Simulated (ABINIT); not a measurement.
# CaS (Oldhamite): a self-consistent loop beyond G0W0, cycle by cycle

Wanted: G0W0 and self-consistent gaps of CaS (Oldhamite), with the cost of the cycles.

Main program and level: ABINIT 10.8.3; LDA and many-body steps on it, plane waves.

Report form: the programs' logs are mostly left out.

The database entry behind the starting cell differs from later determinations by our own check (0.1 to 0.3 % short, probably kX units), so it need not match the best structure at ambient conditions.

**1. Set-up**

Symmetry: Fm-3m, No. 225, cubic system. The conventional cell has a = 5.686 Å, b = 5.686 Å, c = 5.686 Å, α = 90.00°, β = 90.00°, γ = 90.00°. Nearest to Ca lie 6 S at 2.84 Å. S has 6 Ca at 2.84 Å nearest. Farther neighbours and most contacts between anions are not listed.

The cell and positions come from the Crystallography Open Database and are kept as given unless a step says otherwise.

**2. Empty states on the mesh, 4×4×4 mesh, 54 bands**

This step: ABINIT 10.8.3; DFT, LDA, plane waves, norm-conserving pseudopotentials.

The sums over transitions need many empty states on a uniform mesh; this step solves for them.

run.abi

```
acell 3*1.0 Angstrom
rprim 
  -0.000000000000 2.843000000000 2.843000000000
  2.843000000000 -0.000000000000 2.843000000000
  2.843000000000 2.843000000000 -0.000000000000
ntypat 2
znucl 20 16
natom 2
typat 1 2
xred 
  0.000000000000 0.000000000000 0.000000000000
  0.500000000000 0.500000000000 0.500000000000
pp_dirpath "pseudos"
pseudos "Ca.upf, S.upf"
ecut 30
ngkpt 4 4 4
nshiftk 1
shiftk 0 0 0
kptopt 1
chksymbreak 0
iscf -2
irdden 1
istwfk *1
nband 54
nbdbuf 4
tolwfr 1e-09
nstep 60
prtvol 0
indata_prefix "in"
outdata_prefix "out"
tmpdata_prefix "tmp"
```

The run is started by

```bash
$ OMP_NUM_THREADS=1 mpirun -n 4 abinit run.abi > log
```

Elapsed: 8 s, on 4 MPI ranks of Arm Neoverse V1, shared host; peak memory 0.26 GiB; 32 s of CPU time.

This step gave:

- gap: 2.141 eV
- k of the valence top: 0, 0, 0
- k of the conduction bottom: 0.5, 0.5, 0
- least direct gap: 2.965 eV
- k points computed: 8
- lowest point of the top converged band, above the valence top: 43.63 eV

On this mesh the gap is 2.141 eV.

The density comes from a self-consistent run that is not shown.

**3. Screening, 4×4×4 mesh, 50 bands, screening to 106.1 eV**

The RPA dielectric matrix is built and inverted for each q.

This step: RPA screening on LDA, plane waves, norm-conserving pseudopotentials.

run.abi: that of step 2 with these lines changed.

```diff
@@ -20,10 +20,11 @@
 chksymbreak 0
-iscf -2
-irdden 1
 istwfk *1
-nband 54
-nbdbuf 4
-tolwfr 1e-09
-nstep 60
-prtvol 0
+occopt 1
+irdwfk 1
+optdriver 3
+nband 50
+ecuteps 3.9
+inclvkb 2
+awtr 1
+symchi 1
 indata_prefix "in"
```

Elapsed: 6.1 s, on 4 MPI ranks; peak memory 0.46 GiB.

Numbers from this step:

| Property | Result |
| --- | --- |
| ε∞ with local fields, on this mesh, along the program's q direction | 5.437 |
| the same without local fields | 6.34 |
| plasma frequency | 21.91 eV |
| plane waves in the screening matrix | 113 |

Local fields lower ε∞ by 14 %. On a Γ-centred mesh this coarse the value itself is usually too large, while a short band sum pulls it down.

**4. G0W0**

The self-energy is evaluated for the states that the input lists, and the levels follow from it, in one-shot runs by the linearised quasiparticle equation.

This step: G0W0 on LDA, plane waves, norm-conserving pseudopotentials.

run.abi: that of step 3 with these lines changed.

```diff
@@ -23,8 +23,17 @@
 irdwfk 1
-optdriver 3
+optdriver 4
 nband 50
+gwcalctyp 0
+ecutsigx 30
+symsigma 1
+nkptgw 2
+kptgw 
+  0.0000000000 0.0000000000 0.0000000000
+  0.5000000000 0.5000000000 0.0000000000
+bdgw 
+  6 12
+  7 10
 ecuteps 3.9
-inclvkb 2
-awtr 1
-symchi 1
+irdscr 1
+ppmodel 1
 indata_prefix "in"
```

Elapsed: 3.6 s, on 4 MPI ranks; peak memory 0.46 GiB.

This step gave:

* G0W0 gap on the points computed: 4.13 eV
* starting gap on the mesh: 2.141 eV
* k of the valence top: 0, 0, 0
* k of the conduction bottom: 0.5, 0.5, 0
* Z at the valence top: 0.784
* Z at the conduction bottom: 0.818
* least direct G0W0 gap on the computed points: 5.033 eV

The gap on the mesh goes from 2.14 eV to 4.13 eV, a correction of +1.99 eV.

**5. evGW0, cycle 1**

This step: evGW0 on LDA, plane waves, norm-conserving pseudopotentials.

run.abi: that of step 4 with these lines changed.

```diff
@@ -25,12 +25,24 @@
 nband 50
-gwcalctyp 0
+gwcalctyp 10
 ecutsigx 30
 symsigma 1
-nkptgw 2
+nkptgw 8
 kptgw 
   0.0000000000 0.0000000000 0.0000000000
+  0.2500000000 0.0000000000 0.0000000000
+  0.5000000000 0.0000000000 0.0000000000
+  0.2500000000 0.2500000000 0.0000000000
+  0.5000000000 0.2500000000 0.0000000000
+  -0.2500000000 0.2500000000 0.0000000000
   0.5000000000 0.5000000000 0.0000000000
+  -0.2500000000 0.5000000000 0.2500000000
 bdgw 
-  6 12
-  7 10
+  1 14
+  1 14
+  1 14
+  1 14
+  1 14
+  1 14
+  1 14
+  1 14
 ecuteps 3.9
```

Wall time 27 s (4 MPI ranks); peak memory 0.96 GiB.

Numbers from this step:

```
quasiparticle gap on the mesh                         : 4.610 eV
gap of the density functional on the mesh             : 2.141 eV
k of the valence top                                  : 0, 0, 0
k of the conduction bottom                            : 0.5, 0.5, 0
Z at the valence top                                  : 0.784
Z at the conduction bottom                            : 0.818
least direct quasiparticle gap on the computed points : 5.538 eV
```

Against G0W0 in ABINIT (4×4×4 mesh, 50 bands, screening to 106.1 eV, Godby-Needs plasmon pole), the gap moves by +0.480 eV. This first cycle still uses the starting levels; it takes the full correction, at all points of the mesh, and its linearised value is 4.130 eV.

**6. evGW0, cycle 2**

The corrected levels of the last cycle go back in.

run.abi: that of step 5 with these lines changed.

```diff
@@ -50,2 +50,3 @@
 ppmodel 1
+irdqps 1
 indata_prefix "in"
```

It took 27 s on 4 MPI ranks; peak memory 0.96 GiB.

Numbers from this step:

```
quasiparticle gap on the mesh                         : 4.414 eV
gap of the density functional on the mesh             : 2.141 eV
k of the valence top                                  : 0, 0, 0
k of the conduction bottom                            : 0.5, 0.5, 0
least direct quasiparticle gap on the computed points : 5.33 eV
```

Against the cycle before, the gap moves by −0.196 eV.

**7. evGW0, cycle 3**

run.abi is that of step 6.

The job ended after 27 s (4 MPI ranks; peak memory 0.96 GiB).

Numbers from this step:

```
quasiparticle gap on the mesh                         : 4.447 eV
gap of the density functional on the mesh             : 2.141 eV
k of the valence top                                  : 0, 0, 0
k of the conduction bottom                            : 0.5, 0.5, 0
least direct quasiparticle gap on the computed points : 5.365 eV
```

Against the cycle before, the gap moves by +0.033 eV.

**8. evGW0, cycle 4**

run.abi is that of step 7.

The job ended after 27 s (4 MPI ranks; peak memory 0.96 GiB; 1.8 min of CPU time).

Numbers from this step:

- quasiparticle gap on the mesh: 4.430 eV
- gap of the density functional on the mesh: 2.141 eV
- k of the valence top: 0, 0, 0
- k of the conduction bottom: 0.5, 0.5, 0
- least direct quasiparticle gap on the computed points: 5.347 eV

Against the cycle before, the gap moves by −0.017 eV.

**9. evGW0, cycle 5**

run.abi is that of step 8.

The job ended after 27 s (4 MPI ranks; peak memory 0.96 GiB; 1.8 min of CPU time).

This step gave:

| Quantity | Value |
| --- | --- |
| quasiparticle gap on the mesh | 4.442 eV |
| gap of the density functional on the mesh | 2.141 eV |
| k of the valence top | 0, 0, 0 |
| k of the conduction bottom | 0.5, 0.5, 0 |
| least direct quasiparticle gap on the computed points | 5.36 eV |

Against the cycle before, the gap moves by +0.012 eV.

**10. Screening, 4×4×4 mesh, 50 bands, screening to 106.1 eV**

This step: RPA screening on LDA, plane waves, norm-conserving pseudopotentials.

run.abi

```
acell 3*1.0 Angstrom
rprim 
  -0.000000000000 2.843000000000 2.843000000000
  2.843000000000 -0.000000000000 2.843000000000
  2.843000000000 2.843000000000 -0.000000000000
ntypat 2
znucl 20 16
natom 2
typat 1 2
xred 
  0.000000000000 0.000000000000 0.000000000000
  0.500000000000 0.500000000000 0.500000000000
pp_dirpath "pseudos"
pseudos "Ca.upf, S.upf"
ecut 30
ngkpt 4 4 4
nshiftk 1
shiftk 0 0 0
kptopt 1
chksymbreak 0
istwfk *1
occopt 1
irdwfk 1
optdriver 3
nband 50
ecuteps 3.9
inclvkb 2
awtr 1
symchi 1
gwcalctyp 10
mbpt_sciss 2.322 eV
nqptdm 1
qptdm 
  0 0 0
indata_prefix "in"
outdata_prefix "out"
tmpdata_prefix "tmp"
```

Run time: 3 s. Hardware: 4 MPI ranks; peak memory 0.12 GiB; 12 s of CPU time.

This step gave:

```yaml
eps_infinity_with_local_fields_on_this_mesh_along_the_program_s_q_direction: 4.211
the_same_without_local_fields: 4.774
plasma_frequency: 21.91 eV
plane_waves_in_the_screening_matrix: 113
```

This screening uses the functional's bands under a rigid shift, the mean opening of the cycle before.

**11. Screening, 4×4×4 mesh, 50 bands, screening to 106.1 eV**

This step: RPA screening on LDA from quasiparticle energies, plane waves, norm-conserving pseudopotentials.

run.abi: that of step 10 with these lines changed.

```diff
@@ -29,7 +29,13 @@
 symchi 1
+irdqps 1
 gwcalctyp 10
-mbpt_sciss 2.322 eV
-nqptdm 1
+nqptdm 7
 qptdm 
-  0 0 0
+  0.2500000000 0.0000000000 0.0000000000
+  0.5000000000 0.0000000000 0.0000000000
+  0.2500000000 0.2500000000 0.0000000000
+  0.5000000000 0.2500000000 0.0000000000
+  -0.2500000000 0.2500000000 0.0000000000
+  0.5000000000 0.5000000000 0.0000000000
+  -0.2500000000 0.5000000000 0.2500000000
 indata_prefix "in"
```

mrgscr.stdin

```
2
merged
q0_SCR
out_SCR
1
```

The run is started by

```bash
$ OMP_NUM_THREADS=1 mpirun -n 4 abinit run.abi > log; mrgscr < mrgscr.stdin
```

Wall time 5.4 s (4 MPI ranks); peak memory 0.44 GiB; 21 s of CPU time.

This step gave:

```
plasma frequency                    : 21.91 eV
plane waves in the screening matrix : 113
```

This screening reads the quasiparticle levels of the cycle before.

**12. evGW, cycle 1**

This step: evGW on LDA, plane waves, norm-conserving pseudopotentials.

run.abi: that of step 11 with these lines changed.

```diff
@@ -23,12 +23,10 @@
 irdwfk 1
-optdriver 3
+optdriver 4
 nband 50
-ecuteps 3.9
-inclvkb 2
-awtr 1
-symchi 1
-irdqps 1
 gwcalctyp 10
-nqptdm 7
-qptdm 
+ecutsigx 30
+symsigma 1
+nkptgw 8
+kptgw 
+  0.0000000000 0.0000000000 0.0000000000
   0.2500000000 0.0000000000 0.0000000000
@@ -40,2 +38,15 @@
   -0.2500000000 0.5000000000 0.2500000000
+bdgw 
+  1 14
+  1 14
+  1 14
+  1 14
+  1 14
+  1 14
+  1 14
+  1 14
+ecuteps 3.9
+irdscr 1
+ppmodel 1
+irdqps 1
 indata_prefix "in"
```

The run is started by

```bash
$ OMP_NUM_THREADS=1 mpirun -n 4 abinit run.abi > log
```

Elapsed: 26 s, on 4 MPI ranks; peak memory 0.96 GiB.

Numbers from this step:

* quasiparticle gap on the mesh: 4.899 eV
* gap of the density functional on the mesh: 2.141 eV
* k of the valence top: 0, 0, 0
* k of the conduction bottom: 0.5, 0.5, 0
* least direct quasiparticle gap on the computed points: 5.836 eV

Against G0W0 in ABINIT (4×4×4 mesh, 50 bands, screening to 106.1 eV, Godby-Needs plasmon pole), the gap moves by +0.769 eV.

**13. Screening, 4×4×4 mesh, 50 bands, screening to 106.1 eV**

This step: RPA screening on LDA, plane waves, norm-conserving pseudopotentials.

run.abi

```
acell 3*1.0 Angstrom
rprim 
  -0.000000000000 2.843000000000 2.843000000000
  2.843000000000 -0.000000000000 2.843000000000
  2.843000000000 2.843000000000 -0.000000000000
ntypat 2
znucl 20 16
natom 2
typat 1 2
xred 
  0.000000000000 0.000000000000 0.000000000000
  0.500000000000 0.500000000000 0.500000000000
pp_dirpath "pseudos"
pseudos "Ca.upf, S.upf"
ecut 30
ngkpt 4 4 4
nshiftk 1
shiftk 0 0 0
kptopt 1
chksymbreak 0
istwfk *1
occopt 1
irdwfk 1
optdriver 3
nband 50
ecuteps 3.9
inclvkb 2
awtr 1
symchi 1
gwcalctyp 10
mbpt_sciss 2.818 eV
nqptdm 1
qptdm 
  0 0 0
indata_prefix "in"
outdata_prefix "out"
tmpdata_prefix "tmp"
```

Elapsed: 3 s, on 4 MPI ranks; peak memory 0.12 GiB; 12 s of CPU time.

Numbers from this step:

| Quantity | Value |
| --- | --- |
| ε∞ with local fields, on this mesh, along the program's q direction | 4.041 |
| the same without local fields | 4.561 |
| plasma frequency | 21.91 eV |
| plane waves in the screening matrix | 113 |

This screening uses the functional's bands under a rigid shift, the mean opening of the cycle before.

**14. Screening, 4×4×4 mesh, 50 bands, screening to 106.1 eV**

This step: RPA screening on LDA from quasiparticle energies, plane waves, norm-conserving pseudopotentials.

run.abi: that of step 13 with these lines changed.

```diff
@@ -29,7 +29,13 @@
 symchi 1
+irdqps 1
 gwcalctyp 10
-mbpt_sciss 2.818 eV
-nqptdm 1
+nqptdm 7
 qptdm 
-  0 0 0
+  0.2500000000 0.0000000000 0.0000000000
+  0.5000000000 0.0000000000 0.0000000000
+  0.2500000000 0.2500000000 0.0000000000
+  0.5000000000 0.2500000000 0.0000000000
+  -0.2500000000 0.2500000000 0.0000000000
+  0.5000000000 0.5000000000 0.0000000000
+  -0.2500000000 0.5000000000 0.2500000000
 indata_prefix "in"
```

mrgscr.stdin is that of step 11.

The run is started by

```bash
$ OMP_NUM_THREADS=1 mpirun -n 4 abinit run.abi > log; mrgscr < mrgscr.stdin
```

The job ended after 5.4 s (4 MPI ranks; peak memory 0.44 GiB).

Numbers from this step:

| Property | Result |
| --- | --- |
| plasma frequency | 21.91 eV |
| plane waves in the screening matrix | 113 |

This screening reads the quasiparticle levels of the cycle before.

**15. evGW, cycle 2**

This step: evGW on LDA, plane waves, norm-conserving pseudopotentials.

run.abi: that of step 14 with these lines changed.

```diff
@@ -23,12 +23,10 @@
 irdwfk 1
-optdriver 3
+optdriver 4
 nband 50
-ecuteps 3.9
-inclvkb 2
-awtr 1
-symchi 1
-irdqps 1
 gwcalctyp 10
-nqptdm 7
-qptdm 
+ecutsigx 30
+symsigma 1
+nkptgw 8
+kptgw 
+  0.0000000000 0.0000000000 0.0000000000
   0.2500000000 0.0000000000 0.0000000000
@@ -40,2 +38,15 @@
   -0.2500000000 0.5000000000 0.2500000000
+bdgw 
+  1 14
+  1 14
+  1 14
+  1 14
+  1 14
+  1 14
+  1 14
+  1 14
+ecuteps 3.9
+irdscr 1
+ppmodel 1
+irdqps 1
 indata_prefix "in"
```

The run is started by

```bash
$ OMP_NUM_THREADS=1 mpirun -n 4 abinit run.abi > log
```

The job ended after 26 s (4 MPI ranks; peak memory 0.96 GiB; 1.8 min of CPU time).

This step gave:

```
quasiparticle gap on the mesh                         : 4.981 eV
gap of the density functional on the mesh             : 2.141 eV
k of the valence top                                  : 0, 0, 0
k of the conduction bottom                            : 0.5, 0.5, 0
least direct quasiparticle gap on the computed points : 5.92 eV
```

Against the cycle before, the gap moves by +0.082 eV.

**16. Screening, 4×4×4 mesh, 50 bands, screening to 106.1 eV**

This step: RPA screening on LDA, plane waves, norm-conserving pseudopotentials.

run.abi

```
acell 3*1.0 Angstrom
rprim 
  -0.000000000000 2.843000000000 2.843000000000
  2.843000000000 -0.000000000000 2.843000000000
  2.843000000000 2.843000000000 -0.000000000000
ntypat 2
znucl 20 16
natom 2
typat 1 2
xred 
  0.000000000000 0.000000000000 0.000000000000
  0.500000000000 0.500000000000 0.500000000000
pp_dirpath "pseudos"
pseudos "Ca.upf, S.upf"
ecut 30
ngkpt 4 4 4
nshiftk 1
shiftk 0 0 0
kptopt 1
chksymbreak 0
istwfk *1
occopt 1
irdwfk 1
optdriver 3
nband 50
ecuteps 3.9
inclvkb 2
awtr 1
symchi 1
gwcalctyp 10
mbpt_sciss 2.898 eV
nqptdm 1
qptdm 
  0 0 0
indata_prefix "in"
outdata_prefix "out"
tmpdata_prefix "tmp"
```

Elapsed: 3 s, on 4 MPI ranks; peak memory 0.12 GiB; 12 s of CPU time.

This step gave:

- ε∞ with local fields, on this mesh, along the program's q direction: 4.016
- the same without local fields: 4.529
- plasma frequency: 21.91 eV
- plane waves in the screening matrix: 113

This screening uses the functional's bands under a rigid shift, the mean opening of the cycle before.

**17. Screening, 4×4×4 mesh, 50 bands, screening to 106.1 eV**

This step: RPA screening on LDA from quasiparticle energies, plane waves, norm-conserving pseudopotentials.

run.abi: that of step 16 with these lines changed.

```diff
@@ -29,7 +29,13 @@
 symchi 1
+irdqps 1
 gwcalctyp 10
-mbpt_sciss 2.898 eV
-nqptdm 1
+nqptdm 7
 qptdm 
-  0 0 0
+  0.2500000000 0.0000000000 0.0000000000
+  0.5000000000 0.0000000000 0.0000000000
+  0.2500000000 0.2500000000 0.0000000000
+  0.5000000000 0.2500000000 0.0000000000
+  -0.2500000000 0.2500000000 0.0000000000
+  0.5000000000 0.5000000000 0.0000000000
+  -0.2500000000 0.5000000000 0.2500000000
 indata_prefix "in"
```

mrgscr.stdin is that of step 14.

The run is started by

```bash
$ OMP_NUM_THREADS=1 mpirun -n 4 abinit run.abi > log; mrgscr < mrgscr.stdin
```

It took 5.4 s on 4 MPI ranks; peak memory 0.44 GiB.

This step gave:

| Item | Value |
| --- | --- |
| plasma frequency | 21.91 eV |
| plane waves in the screening matrix | 113 |

This screening reads the quasiparticle levels of the cycle before.

**18. evGW, cycle 3**

This step: evGW on LDA, plane waves, norm-conserving pseudopotentials.

run.abi: that of step 17 with these lines changed.

```diff
@@ -23,12 +23,10 @@
 irdwfk 1
-optdriver 3
+optdriver 4
 nband 50
-ecuteps 3.9
-inclvkb 2
-awtr 1
-symchi 1
-irdqps 1
 gwcalctyp 10
-nqptdm 7
-qptdm 
+ecutsigx 30
+symsigma 1
+nkptgw 8
+kptgw 
+  0.0000000000 0.0000000000 0.0000000000
   0.2500000000 0.0000000000 0.0000000000
@@ -40,2 +38,15 @@
   -0.2500000000 0.5000000000 0.2500000000
+bdgw 
+  1 14
+  1 14
+  1 14
+  1 14
+  1 14
+  1 14
+  1 14
+  1 14
+ecuteps 3.9
+irdscr 1
+ppmodel 1
+irdqps 1
 indata_prefix "in"
```

The run is started by

```bash
$ OMP_NUM_THREADS=1 mpirun -n 4 abinit run.abi > log
```

Wall time 26 s (4 MPI ranks); peak memory 0.96 GiB.

Numbers from this step:

| Property | Result |
| --- | --- |
| quasiparticle gap on the mesh | 4.981 eV |
| gap of the density functional on the mesh | 2.141 eV |
| k of the valence top | 0, 0, 0 |
| k of the conduction bottom | 0.5, 0.5, 0 |
| least direct quasiparticle gap on the computed points | 5.921 eV |

Against the cycle before, the gap moves by +0.000 eV.

**19. The runs together**

Times are wall times on 4 MPI ranks of Arm Neoverse V1, shared host, good to a factor of about two. A run's time includes the screening step that it read.

```csv
run,mesh,bands,screening cutoff (eV),DFT gap (eV),gap on the mesh (eV),direct (eV),ε∞ used,time
G0W0,4×4×4,50,106.1,2.141,4.130,5.033,5.44,9.7 s
"evGW0, cycle 1",4×4×4,50,106.1,2.141,4.610,5.538,5.44,33 s
"evGW0, cycle 2",4×4×4,50,106.1,2.141,4.414,5.330,5.44,33 s
"evGW0, cycle 3",4×4×4,50,106.1,2.141,4.447,5.365,5.44,33 s
"evGW0, cycle 4",4×4×4,50,106.1,2.141,4.430,5.347,5.44,33 s
"evGW0, cycle 5",4×4×4,50,106.1,2.141,4.442,5.360,5.44,33 s
"evGW, cycle 1",4×4×4,50,106.1,2.141,4.899,5.836,4.21,35 s
"evGW, cycle 2",4×4×4,50,106.1,2.141,4.981,5.920,4.04,35 s
"evGW, cycle 3",4×4×4,50,106.1,2.141,4.981,5.921,4.02,35 s
```

**20. Results**

| Item | Value |
| --- | --- |
| G0W0 | 4.130 eV |
| evGW0, cycle 1 | 4.610 eV |
| evGW0, cycle 2 | 4.414 eV |
| evGW0, cycle 3 | 4.447 eV |
| evGW0, cycle 4 | 4.430 eV |
| evGW0, cycle 5 | 4.442 eV |
| evGW, cycle 1 | 4.899 eV |
| evGW, cycle 2 | 4.981 eV |
| evGW, cycle 3 | 4.981 eV |
| known limits | not at the basis limit; coarse k mesh |

Only the bands that the input lists are updated; the others, empty or deep, keep the functional's energies or take a rigid shift. The evGW loop starts from the last levels of evGW0, so its cycles and time come on top of those. evGW0 ends at 4.44 eV, +0.31 eV from G0W0, after 5 cycles that took 2.2 min beside the first screening; the last moved the gap by 0.012 eV. evGW ends at 4.98 eV, +0.85 eV from G0W0, after 3 cycles that took 1.7 min beside the first screening; the last moved the gap by 0.000 eV. The first cycle of evGW0 takes the full correction, without the factor Z, so it overshoots the one-shot value. Bands and cutoff are finite, so the gap is not at the basis limit. The miss can reach some tenths of an eV and take either sign; the mesh is an error of its own. The 4×4×4 mesh is coarse for this cell, which bears on the long-range parts of exchange and screening. In the updated screening the q = 0 part is built from Kohn-Sham bands under a rigid shift, the other q from the quasiparticle levels.

[Paths, hosts, dates, memory and timing lines, banners, echoed tables and standing remarks are left out of the program output.]

[Logs are printed without paths, hosts, clocks, repeated set-up lines and the standing remarks that a program may print on its own settings, such as how far it seeks lower states.]

[Runs of the session that timed out or met a known fault of the program may be left out.]

[Hosts, paths, dates, database ids (printed as entryN), source tags and the programs' standing remarks are cut or masked in the printed files.]

[G0W0 gaps are taken among the corrected bands and points alone; a level outside them can change the order at an edge.]

[Where the unnamed code stands beside ABINIT at settings called matched, ABINIT's density can come from a denser mesh and the files from another edition; pairs whose starting gaps differed by over 0.03 eV were left out, so agreement reads better than it is.]
